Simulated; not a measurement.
# Settings and their price: random rock-salt alloy of YSe and YTe (64 atoms)

The cell holds 64 atoms: 32 Y, 27 Te and 5 Se. Its edges and angles: a = 12.042 Å, b = 12.042 Å, c = 12.042 Å, α = 90.0°, β = 90.0°, γ = 90.0°. It derives from YSe (rock-salt) and YTe, repeated 2×2×2. Rock-salt YSe, 2 x 2 x 2 conventional cells, 27 of 32 Se sites given to Te at random (x = 0.844), lattice by Vegard's rule (a = 6.021 Å); every coordinate displaced by a Gaussian of 0.07 Å.

Geometry: as in the input.

Reference run: Kohn-Sham DFT, PBE, PAW (set soft_2, large core), plane waves, cutoff 420 eV, Γ point, fermi-dirac smearing of 0.05 eV.

| Property | Result |
| --- | --- |
| r.m.s. force component | 0.6027 eV/Å |
| pressure | 4.586 GPa |
| SCF cycles | 11 |
| time | 6.1 min on 4 threads of Arm Neoverse N1, shared host |

Variants, in no order:
A. cutoff 350 eV
B. k-mesh 2×2×2
C. functional r2SCAN (small core, 500 eV)

Q: Order the variants from the smallest to the largest r.m.s. change of the forces.

A, C, B.

```csv
variant,"Δ force, r.m.s. (meV/Å)",share of r.m.s. force (%)
A. cutoff 350 eV,0.575,0.0955
"C. functional r2SCAN (small core, 500 eV)",31.2,5.18
B. k-mesh 2×2×2,104,17.3
```

[Logs are printed without paths, hosts, clocks, repeated set-up lines and the standing remarks that a program may print on its own settings, such as how far it seeks lower states.]

[Hosts, paths, dates, database ids (printed as entryN), source tags and the programs' standing remarks are cut or masked in the printed files.]
